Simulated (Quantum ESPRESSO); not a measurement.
# SiC (Moissanite 3C): electronic free energy of the static lattice less the lowest against volume, fitted and tested on a withheld row

System: SiC (Moissanite 3C), 1 Si and 1 C in the cell, space group F-43m. From the study “SiC (Moissanite 3C): a worked LO-TO splitting”.

Method: DFT LDA, scalar-relativistic, plane waves, PseudoDojo norm-conserving pseudopotentials (Quantum ESPRESSO 7.5). Settings shared by all rows: cutoff 90 Ry, 12×12×12 k-mesh, fixed occupations, SCF threshold 1.00e-12 Ry.

Each row is one run; the cell is scaled evenly and the fractional positions agree within 0.0002.

The table, with one value held back (times on 4 MPI ranks of Intel Xeon at 2.80GHz (Skylake/Cascade Lake), shared host):

```
volume (Å³/atom)  electronic free energy of the static lattice less the lowest (meV/atom)   time
          9.5095                                                                    28.70  6.4 s
           9.813                                                                        ?  5.5 s
          10.116                                                                     0.00  7.4 s
           10.42                                                                     6.16  7.1 s
          10.723                                                                    23.56  7.9 s
```

**Question.** Fit the rows given and predict the electronic free energy of the static lattice less the lowest at volume = 9.813 Å³/atom.

**Law.** Energy against volume follows the Birch–Murnaghan form, which is a polynomial in the Eulerian strain: second order (which fixes B′ at 4), a parabola in t = (V/10.116)^(−2/3) − 1. In symbols, E = c0 + c1 t + c2 t², with electronic free energy of the static lattice less the lowest in meV/atom.

**Fit.** Least squares on 4 rows gives c0 = -0.018245, c1 = -0.24871 and c2 = 16226.4.

```
volume (Å³/atom)          t  computed     fit  computed − fit
          9.5095   0.042079     28.70  28.703          -0.003
          10.116          0      0.00  -0.018           0.018
           10.42  -0.019546      6.16   6.186          -0.026
          10.723  -0.038104     23.56  23.550           0.010
```

The slope vanishes at t = 7.66e-6, so the minimum lies at V = 10.116 × (1 + t)^(−3/2) = 10.12 Å³/atom. There B = V d²E/dV² = (4/9)(1 + t)² (d²E/dt²) / V = 228 GPa.

**Prediction.** At volume = 9.813 Å³/atom, t = 0.02048, so the law predicts 6.783 meV/atom. The computed value is 6.84 meV/atom, 0.057 above the prediction. The row lies between fitted rows, so this is an interpolation.

[Host names and launcher messages were left out of these logs when they were recorded.]

[Logs are printed without paths, hosts, clocks, repeated set-up lines and the standing remarks that a program may print on its own settings, such as how far it seeks lower states.]

[Hosts, paths, dates, database ids (printed as entryN), source tags and the programs' standing remarks are cut or masked in the printed files.]
